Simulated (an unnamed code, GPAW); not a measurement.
# Optical response of a layer of PtSeO (model structure)

Aim: how much light one layer of PtSeO (model structure) absorbs, and at which energies. The cell was made here by substitution or stacking, whether or not such a phase is known. The cell is first relaxed with the unnamed code.

Main program and level: GPAW 26.7.0; DFT, RPBE, plane-wave PAW (GPAW data sets), scalar-relativistic, RPA, optical limit.

## Step 1: The starting structure

The cell holds 3 atoms: 1 Pt, 1 Se and 1 O. Cell: a = 3.324 Å, b = 3.324 Å, c = 28.391 Å, α = 90.0°, β = 90.0°, γ = 120.0°. All S replaced by O in a single layer of PtSeS. Vacuum lies along c. The height across the vacuum is the one that the program set for its solve, not the one typed.

## Step 2: Relaxation

The structure was built or cut out here, so it is relaxed before any spectrum is computed.

This step: DFT, RPBE, plane-wave PAW, default files, scalar-relativistic, relaxation (unnamed code).

input.yaml reads:

```yaml
crystal:
  lattice:
    - [3.3244358446, -2.9e-09, 0.0]
    - [-1.6622179198, 2.8790458961, 0.0]
    - [0.0, 0.0, 18.54275283]
  atoms:
    - { symbol: Pt, position: [0.3333333333, 0.6666666667, 0.4968024] }
    - { symbol: Se, position: [0.0, 0.0, 0.56189807] }
    - { symbol: O, position: [0.6666666667, 0.3333333333, 0.43810193] }
  periodic: [true, true, false]
kpoints:
  mp_grid: { grid: [8, 8, 1] }
scf:
  occupations: { method: fermi_dirac, width: 0.05 }
hamiltonian:
  xc: rpbe
output:
  forces: true
  stress: true
relax:
  f_tol: 0.02
  max_steps: 50
  cell: {}
```

The run is started by

```bash
$ dft run input.yaml --threads 1 --pin off --max-ram 4096MiB --backend cpu --events-out ev --progress --plain --runs-dir out
```

Numbers of over 12 decimals in the logs are rounded to 6 here.

The log of the run:

```text
Warning: crystal.periodic: the lattice vector that does not repeat stood 0.000° off the slab's normal, 18.543 Å along it as the deck builds it. The run solves the slab on a vector along the normal, 28.391 Å long, with every atom where it was (on the deck's vector they left 16.25 Å outside them, and the widest stretch free of ions among them is 1.21 Å). A fractional position that the run reports is one of the run's ce [...]
crystal.periodic: the lattice vector that does not repeat stood 0.000° off the slab's normal, 18.543 Å along it as the deck builds it. The run solves the slab on a vector along the normal, 28.391 Å long, with every atom where it was (on the deck's vector they left 16.25 Å outside them, and the widest stretch free of ions among them is 1.21 Å). A fractional position that the run reports is one of the run's cell, which [...]
Engine: dft, aarch64-unknown-linux-gnu
Pseudopotentials: kind: paw
Pseudopotential: Pt, paw, valence charge 18, recommended cutoff 420 eV (normal), Pt.paw
Pseudopotential: Se, paw, valence charge 16, recommended cutoff 420 eV (normal), Se.paw
Pseudopotential: O, paw, valence charge 6, recommended cutoff 420 eV (normal), O.paw
Functional definition: RPBE
  parameter kappa = 0.804
  parameter beta = 0.066725
  exchange = rpbe_x(kappa = kappa, mu = beta*pi^2/3)
  correlation = pbe_c(beta = beta)
Crystal: 3 atoms, lattice volume = 271.736 Å³
Basis set: ecut = 420 eV, 5411 PW (Γ), exchange–correlation on 48×48×384 points (8 copies of the dense FFT grid, shifted against one another)
Bands: 24, of which v1, the nominal top of the filled ones, is band 20 counted from 1 (19 counted from 0)
Symmetry: 6 space group operations
Space group: P3m1 (ITA 156), of the structure as read, at distance tolerance 6.5e-5 Å
k-points: 10 of 64 (time reversal used)
Non-local potential: Pt, projectors of the file, l = 0: 3, l = 1: 2, l = 2: 2, l = 3: 1
Non-local potential: Se, projectors of the file, l = 0: 2, l = 1: 2, l = 2: 3, l = 3: 1
Non-local potential: O, projectors of the file, l = 0: 2, l = 1: 2, l = 2: 1
PAW form: soft (Blöchl's): semilocal exchange-correlation on the pseudo side does not see the compensation charge
PAW frozen core: Pt, regenerated for the run's functional, and the local potential with it (the file was generated under x = pbe(κ = 0.804, μ = 0.219515), c = pbe(β = 0.066725))
PAW frozen core: Se, regenerated for the run's functional, and the local potential with it (the file was generated under x = pbe(κ = 0.804, μ = 0.219515), c = pbe(β = 0.066725))
PAW frozen core: O, regenerated for the run's functional, and the local potential with it (the file was generated under x = pbe(κ = 0.804, μ = 0.219515), c = pbe(β = 0.066725))
PAW one-centre angular grid: Pt, 590 points (default); XC on 64 Gauss nodes
PAW one-centre angular grid: Se, 590 points (default); XC on 64 Gauss nodes
PAW one-centre angular grid: O, 110 points (default); XC on 64 Gauss nodes
Initial density: superposition of atomic densities (neutral atoms: chi_scale 0, normalization atom), corrected by the library's trained network
Initial wavefunctions: pseudopotential atomic-orbital guess
Functional: x = rpbe, c = pbe(β = 0.066725)
SCF iter   1: F=—  HF=-18578.792611 eV  |F-HF|=—  |Δ(HF+E_count)|=         —  Δρ=3.23e-3  dr2=5.38e-2  ethr=1.77e-3  ⟨swp⟩=14.6  Hψ=1935  notcnv=0
preconditioner: auto → none  [insulator: Δε(μ)=1.611 eV  Ē_g=10.207 eV  σ=0.050 eV  W_gap=1.00  n_scr=16 (ndim 8)  ℏωp=10.6 eV  f_vac=0.804  D(μ)=0.00/eV (n_scr^D=0)  ε∞_Penn≈2.1]
SCF iter   2: F=—  HF=-18578.833148 eV  |F-HF|=—  |Δ(HF+E_count)|=   4.05e-2  Δρ=6.41e-3  dr2=5.45e-1  ethr=1.34e-4  ⟨swp⟩=4.7  Hψ=674  notcnv=0
SCF iter   3: F=—  HF=-18578.797222 eV  |F-HF|=—  |Δ(HF+E_count)|=   3.59e-2  Δρ=4.25e-3  dr2=1.33e-1  ethr=1.34e-4  ⟨swp⟩=4.6  Hψ=512  notcnv=0
SCF iter   4: F=—  HF=-18578.785636 eV  |F-HF|=—  |Δ(HF+E_count)|=   1.16e-2  Δρ=9.81e-4  dr2=5.85e-3  ethr=1.34e-4  ⟨swp⟩=2.8  Hψ=417  notcnv=0
SCF iter   5: F=—  HF=-18578.785565 eV  |F-HF|=—  |Δ(HF+E_count)|=   7.14e-5  Δρ=3.55e-4  dr2=2.50e-4  ethr=1.46e-5  ⟨swp⟩=3.0  Hψ=430  notcnv=0
SCF iter   6: F=—  HF=-18578.785735 eV  |F-HF|=—  |Δ(HF+E_count)|=   1.71e-4  Δρ=1.06e-4  dr2=2.44e-5  ethr=6.26e-7  ⟨swp⟩=3.3  Hψ=553  notcnv=0
SCF iter   7: F=—  HF=-18578.785760 eV  |F-HF|=—  |Δ(HF+E_count)|=   2.47e-5  Δρ=3.27e-5  dr2=2.16e-6  ethr=6.11e-8  ⟨swp⟩=3.3  Hψ=513  notcnv=0
SCF iter   8: F=—  HF=-18578.785765 eV  |F-HF|=—  |Δ(HF+E_count)|=   5.11e-6  Δρ=1.02e-5  dr2=2.35e-7  ethr=5.40e-9  ⟨swp⟩=3.4  Hψ=530  notcnv=0
SCF iter   9: F=-18578.785765 eV  HF=-18578.785765 eV  |F-HF|=1.49e-8  |Δ(HF+E_count)|=   1.91e-7  Δρ=2.32e-6  dr2=8.70e-9  ethr=2.50e-10  ⟨swp⟩=7.8  Hψ=1163  notcnv=0
SCF 1 converged in 9 iterations: F = -18578.785765 eV  dr2 = 8.70e-9
  greatest PAW one-centre occupation: 1.000 electrons in one spin orbital (limit 2), on the Pt atom at site 0 (counted from 0), in its partial waves of l = 0
relax step   1: F+E_penalty+E_count = -18578.78576543 eV  Δ(F+E_penalty+E_count) = +0.000e0 eV  max|allowed force component| = 4.205e0 eV/Å  Δτ_max = 0.0000 Å  P = +13.577 N/m  Ω = 271.736 Å³  fix = [c, alpha, beta]  reactions: c +0.000 N/m  (9 SCF iters, dr2 threshold 1.00e-7 eV, accepted)
Crystal: 3 atoms, lattice volume = 298.838 Å³
Basis set: ecut = 420 eV, 5813 PW (Γ), exchange–correlation on 48×48×384 points (8 copies of the dense FFT grid, shifted against one another)
Initial density: handed on by an earlier stage of this run
Initial wavefunctions: those handed on with the density
iter 1 solved again at ethr=1.14e-3 eV; its pass at ethr=3.10e-3 eV (dr2=4.57e-1 eV) is discarded
SCF iter   1: F=—  HF=-18579.405743 eV  |F-HF|=—  |Δ(HF+E_count)|=         —  Δρ=1.32e-2  dr2=4.59e-1  ethr=1.14e-3  ⟨swp⟩=1.4  Hψ=1896  notcnv=0
preconditioner: auto → none  [insulator: Δε(μ)=0.771 eV  Ē_g=9.318 eV  σ=0.050 eV  W_gap=1.00  n_scr=16 (ndim 8)  ℏωp=10.1 eV  f_vac=0.805  D(μ)=0.00/eV (n_scr^D=0)  ε∞_Penn≈2.2]
SCF iter   2: F=—  HF=-18579.720377 eV  |F-HF|=—  |Δ(HF+E_count)|=   3.15e-1  Δρ=2.40e-2  dr2=3.06e0  ethr=1.14e-3  ⟨swp⟩=4.0  Hψ=627  notcnv=0  recentre
SCF iter   3: F=—  HF=-18579.373102 eV  |F-HF|=—  |Δ(HF+E_count)|=   3.47e-1  Δρ=9.03e-3  dr2=3.01e-1  ethr=1.14e-3  ⟨swp⟩=4.0  Hψ=627  notcnv=0
SCF iter   4: F=—  HF=-18579.354990 eV  |F-HF|=—  |Δ(HF+E_count)|=   1.81e-2  Δρ=5.93e-3  dr2=4.65e-2  ethr=7.52e-4  ⟨swp⟩=2.8  Hψ=378  notcnv=0
SCF iter   5: F=—  HF=-18579.356542 eV  |F-HF|=—  |Δ(HF+E_count)|=   1.55e-3  Δρ=2.05e-3  dr2=1.12e-2  ethr=1.16e-4  ⟨swp⟩=3.1  Hψ=476  notcnv=0
[...]
preconditioner: auto → none  [insulator: Δε(μ)=0.990 eV  Ē_g=9.261 eV  σ=0.050 eV  W_gap=1.00  n_scr=16 (ndim 8)  ℏωp=10.0 eV  f_vac=0.805  D(μ)=0.00/eV (n_scr^D=0)  ε∞_Penn≈2.2]
SCF iter   2: F=—  HF=-18579.369729 eV  |F-HF|=—  |Δ(HF+E_count)|=   2.14e-3  Δρ=2.91e-3  dr2=4.23e-2  ethr=2.38e-5  ⟨swp⟩=2.7  Hψ=423  notcnv=0  recentre
SCF iter   3: F=—  HF=-18579.367654 eV  |F-HF|=—  |Δ(HF+E_count)|=   2.08e-3  Δρ=2.47e-3  dr2=2.11e-2  ethr=2.38e-5  ⟨swp⟩=2.9  Hψ=481  notcnv=0
SCF iter   4: F=—  HF=-18579.366096 eV  |F-HF|=—  |Δ(HF+E_count)|=   1.56e-3  Δρ=9.44e-4  dr2=9.59e-4  ethr=2.38e-5  ⟨swp⟩=2.5  Hψ=348  notcnv=0
SCF iter   5: F=—  HF=-18579.366109 eV  |F-HF|=—  |Δ(HF+E_count)|=   1.31e-5  Δρ=4.76e-4  dr2=1.31e-4  ethr=2.40e-6  ⟨swp⟩=2.5  Hψ=391  notcnv=0
SCF iter   6: F=—  HF=-18579.366142 eV  |F-HF|=—  |Δ(HF+E_count)|=   3.33e-5  Δρ=7.10e-5  dr2=1.90e-5  ethr=3.28e-7  ⟨swp⟩=3.3  Hψ=502  notcnv=0
SCF iter   7: F=—  HF=-18579.366141 eV  |F-HF|=—  |Δ(HF+E_count)|=   6.91e-7  Δρ=2.70e-5  dr2=1.35e-6  ethr=4.76e-8  ⟨swp⟩=2.8  Hψ=405  notcnv=0
SCF iter   8: F=-18579.366141 eV  HF=-18579.366141 eV  |F-HF|=1.42e-7  |Δ(HF+E_count)|=   2.59e-8  Δρ=5.54e-6  dr2=1.70e-7  ethr=7.50e-10  ⟨swp⟩=5.2  Hψ=1360  notcnv=0
SCF 3 converged in 8 iterations: F = -18579.366141 eV  dr2 = 1.70e-7
relax step   3: F+E_penalty+E_count = -18579.36614105 eV  Δ(F+E_penalty+E_count) = -9.897e-3 eV  max|allowed force component| = 1.232e-1 eV/Å  Δτ_max = 0.0219 Å  P = -0.259 N/m  Ω = 300.811 Å³  energy of the carried Pulay correction = -7.847e-3 eV  fix = [c, alpha, beta]  reactions: c -0.000 N/m  (8 SCF iters, dr2 threshold 3.00e-7 eV, accepted)
[...]
relax step   4: F+E_penalty+E_count = -18579.36711961 eV  Δ(F+E_penalty+E_count) = -9.786e-4 eV  max|allowed force component| = 1.920e-2 eV/Å  Δτ_max = 0.0114 Å  P = -0.057 N/m  Ω = 301.493 Å³  energy of the carried Pulay correction = -8.021e-3 eV  fix = [c, alpha, beta]  reactions: c -0.000 N/m  (8 SCF iters, dr2 threshold 3.00e-7 eV, accepted)
[...]
relax step   5: F+E_penalty+E_count = -18579.36714413 eV  Δ(F+E_penalty+E_count) = -2.452e-5 eV  max|allowed force component| = 6.802e-4 eV/Å  Δτ_max = 0.0013 Å  P = -0.006 N/m  Ω = 301.477 Å³  energy of the carried Pulay correction = -8.017e-3 eV  fix = [c, alpha, beta]  reactions: c -0.000 N/m  (6 SCF iters, dr2 threshold 5.33e-9 eV, accepted)
[...]
relax step   6: F+E_penalty+E_count = -18579.38148728 eV  Δ(F+E_penalty+E_count) = -1.434e-2 eV  max|allowed force component| = 1.891e-3 eV/Å  Δτ_max = 0.0000 Å  P = +0.224 N/m  Ω = 301.477 Å³  fix = [c, alpha, beta]  reactions: c +0.000 N/m  stress off target by 2.24e-1 N/m on what of the cell is left free  SCF on the basis re-selected at this cell (its energy is not comparable with the rows above)  (10 SCF iters)
[...]
relax step   7: F+E_penalty+E_count = -18579.38151778 eV  Δ(F+E_penalty+E_count) = -3.050e-5 eV  max|allowed force component| = 5.066e-3 eV/Å  Δτ_max = 0.0053 Å  P = +0.017 N/m  Ω = 302.854 Å³  energy of the carried Pulay correction = -3.381e-4 eV  fix = [c, alpha, beta]  reactions: c +0.000 N/m  (7 SCF iters, dr2 threshold 8.27e-8 eV, accepted)
iter 1 solved again at ethr=6.36e-7 eV; its pass at ethr=3.10e-3 eV (dr2=2.55e-4 eV) is discarded
SCF iter   1: F=—  HF=-18579.380046 eV  |F-HF|=—  |Δ(HF+E_count)|=         —  Δρ=7.83e-5  dr2=4.76e-7  ethr=6.36e-7  ⟨swp⟩=5.3  Hψ=2579  notcnv=0
eigensolver tolerance schedule: the retry pair's looser diagonalisation over-reported the residual by 533.46 of it (diagonalisation noise at 0.12 of the residual, at the tolerance the schedule requests for it); recorded, not acted on — ethr = c·dr2/N_el stays at c = 1.0e-1
preconditioner: auto → none  [insulator: Δε(μ)=1.028 eV  Ē_g=9.274 eV  σ=0.050 eV  W_gap=1.00  n_scr=16 (ndim 8)  ℏωp=10.0 eV  f_vac=0.806  D(μ)=0.00/eV (n_scr^D=0)  ε∞_Penn≈2.2]
SCF iter   2: F=—  HF=-18579.381236 eV  |F-HF|=—  |Δ(HF+E_count)|=   1.19e-3  Δρ=4.03e-5  dr2=1.03e-6  ethr=1.19e-9  ⟨swp⟩=4.6  Hψ=732  notcnv=0
SCF iter   3: F=—  HF=-18579.381495 eV  |F-HF|=—  |Δ(HF+E_count)|=   2.59e-4  Δρ=3.89e-5  dr2=8.69e-6  ethr=1.19e-9  ⟨swp⟩=3.6  Hψ=421  notcnv=0  recentre
SCF iter   4: F=—  HF=-18579.381781 eV  |F-HF|=—  |Δ(HF+E_count)|=   2.86e-4  Δρ=5.16e-6  dr2=2.44e-8  ethr=1.19e-9  ⟨swp⟩=3.4  Hψ=487  notcnv=0
SCF iter   5: F=—  HF=-18579.381807 eV  |F-HF|=—  |Δ(HF+E_count)|=   2.65e-5  Δρ=1.26e-6  dr2=2.50e-9  ethr=6.10e-11  ⟨swp⟩=3.5  Hψ=449  notcnv=0
SCF iter   6: F=—  HF=-18579.381809 eV  |F-HF|=—  |Δ(HF+E_count)|=   1.94e-6  Δρ=7.63e-7  dr2=2.51e-9  ethr=6.25e-12  ⟨swp⟩=3.3  Hψ=488  notcnv=0
SCF iter   7: F=—  HF=-18579.381810 eV  |F-HF|=—  |Δ(HF+E_count)|=   6.94e-7  Δρ=2.04e-7  dr2=1.60e-10  ethr=6.25e-12  ⟨swp⟩=2.4  Hψ=345  notcnv=0
SCF iter   8: F=—  HF=-18579.381810 eV  |F-HF|=—  |Δ(HF+E_count)|=   3.58e-8  Δρ=6.96e-8  dr2=2.59e-11  ethr=1.00e-12  ⟨swp⟩=3.0  Hψ=413  notcnv=0
SCF iter   9: F=-18579.381810 eV  HF=-18579.381810 eV  |F-HF|=6.84e-9  |Δ(HF+E_count)|=   3.49e-8  Δρ=2.93e-8  dr2=4.27e-12  ethr=1.00e-12  ⟨swp⟩=9.0  Hψ=1437  notcnv=0
SCF 8 converged in 9 iterations: F = -18579.381810 eV  dr2 = 4.27e-12
relax step   8: F+E_penalty+E_count = -18579.38180989 eV  Δ(F+E_penalty+E_count) = -2.921e-4 eV  max|allowed force component| = 5.140e-3 eV/Å  Δτ_max = 0.0000 Å  P = +0.018 N/m  Ω = 302.854 Å³  fix = [c, alpha, beta]  reactions: c +0.000 N/m  stress off target by 1.79e-2 N/m on what of the cell is left free  SCF on the basis re-selected at this cell (its energy is not comparable with the rows above)  (9 SCF iters)
basis re-selected at this cell: Δ(F+E_penalty+E_count) = -2.921e-4 eV, ΔP = +0.001 N/m vs the last step (what re-selecting the basis moved, of the pressure what is left beyond the Pulay correction that the steps carried, after the strain that the cell walked since its last selection, with what the two solves' SCF thresholds leave and, on support functions, any second-order correction that the steps lacked; it is no m [...]
SCF converged after 9 iterations
Free energy (F): -18579.381810 eV
Harris-Foulkes:  -18579.381810 eV  (|F-HF|=6.84e-9)
Internal energy: -18579.381800 eV  (E = F + TS)
E sigma→0 (E₀):  -18579.381805 eV
Entropy (-TS):   -0.000010 eV (-0.003 meV/atom)
Fermi energy:    -5.664235 eV
--- Per-component energies (eV) ---
  E_band       = -1357.142908
  E_kinetic    = 924.602477
  E_local      = -86164.863901  (includes V_loc(G=0)·N_el)
  E_nonlocal   = -350.596548
  E_hartree    = 42413.486674
  E_xc         = -438.571200
  E_vxc        = -492.321541  (∫ρ·V_xc dr)
  E_paw        = -11542.806263  (= ΣΔE_a)
  E_vpaw       = -100.938922  (= ΣTr[D̂ρ^β])
  E_aug_tail   = 0.001916  (compensation charges beyond the density's cutoff)
  E_ewald      = 36579.697867
  E_core_change = -0.332822  (= ΣΔE_core)
  E_smearing   = -0.000010  (= −TS)
  E_closure    = 0.000000  (closes the sum)
  Σ components = -18579.381810   (vs F -18579.381810, Δ=0.00e0)
--- Forces (eV/Å), atoms counted from 1 ---
  atom   1  Pt    -0.00000000    -0.00000000    -0.00513973
  atom   2  Se     0.00000000     0.00000000     0.00160785
  atom   3  O     -0.00000000    -0.00000000     0.00353143
  max |Σ_I F_I| component: 4.44e-7 eV/Å
--- 2D stress c σ (N/m, compression-positive) ---
        0.017889       0.000000      -0.000000
        0.000000       0.017889       0.000000
       -0.000000       0.000000       0.000000
  P = ½ c Tr σ = 0.0179 N/m
--- Relaxed structure (6 steps of the walk, 6 accepted, 2 SCFs on fresh bases) ---
  F+E_penalty+E_count = -18579.38180989 eV   max|allowed force component| = 5.140e-3 eV/Å   (the final SCF, on the basis selected at the relaxed cell)
  cell:  # Å, volume = 302.8545 Å³
    - [3.509627, -3.0545543738722667e-9, 0]
    - [-1.754814, 3.039426, 0]
    - [0, 0, 28.391042]
  atoms:
    - { symbol: Pt, position: [0.333333, 0.666667, 0.321795] }
    - { symbol: Se, position: [7.472896781308913e-19, 0, 0.367578] }
    - { symbol: O, position: [0.666667, 0.333333, 0.288219] }
```

Run time: 48 s. Hardware: 1 thread of Arm Neoverse V1, shared host; peak memory 0.45 GiB.

With the open boundary the program solves in a cell lengthened to 28.4 Å along the normal; volumes below are of that cell.

Step by step:

| step | energy less that of the first step (eV) | largest force component (eV/Å) | volume (Å³) |
| --- | --- | --- | --- |
| 1 | 0.0000 | 4.2054 | 271.74 |
| 2 | -0.5705 | 0.6509 | 298.84 |
| 3 | -0.5804 | 0.1232 | 300.81 |
| 4 | -0.5814 | 0.0192 | 301.49 |
| 5 | -0.5814 | 0.0007 | 301.48 |
| 6* | -0.5957 | 0.0019 | 301.48 |
| 7 | -0.5958 | 0.0051 | 302.85 |
| 8* | -0.5960 | 0.0051 | 302.85 |

Relaxation steps marked * repeat the geometry before them on a plane-wave basis chosen anew for their cell, so energy and pressure can jump there.

The run keeps the 6 symmetry operations that it works with, so distortions that break them were not tested.

| cell as run | before | after | change |
| --- | --- | --- | --- |
| a (Å) | 3.324 | 3.510 | +5.6 % |
| b (Å) | 3.324 | 3.510 | +5.6 % |

The atoms that moved most (Å, along periodic axes as changes of fractional coordinates times the final cell, across vacuum about the mean position):

| atom | dx | dy | dz | length |
| --- | --- | --- | --- | --- |
| Pt1 | 0.000 | 0.000 | -0.076 | 0.076 |
| O3 | 0.000 | 0.000 | 0.059 | 0.059 |
| Se2 | 0.000 | 0.000 | 0.017 | 0.017 |

The relaxed structure:

```xyz
3
Lattice="3.5096 0.0000 0.0000 -1.7548 3.0394 0.0000 0.0000 0.0000 28.3910" Properties=species:S:1:pos:R:3
Pt    0.0000    2.0263    9.1361
Se    0.0000    0.0000   10.4359
O     1.7548    1.0131    8.1828
```

The relaxation ends with a largest force component of 0.0051 eV/Å.

[end of part 1 of 2]

[Machine, clock and banner lines and Python warnings are left out of the logs.]

[Logs are printed without paths, hosts, clocks, repeated set-up lines and the standing remarks that a program may print on its own settings, such as how far it seeks lower states.]

[Hosts, paths, dates, database ids (printed as entryN), source tags and the programs' standing remarks are cut or masked in the printed files.]
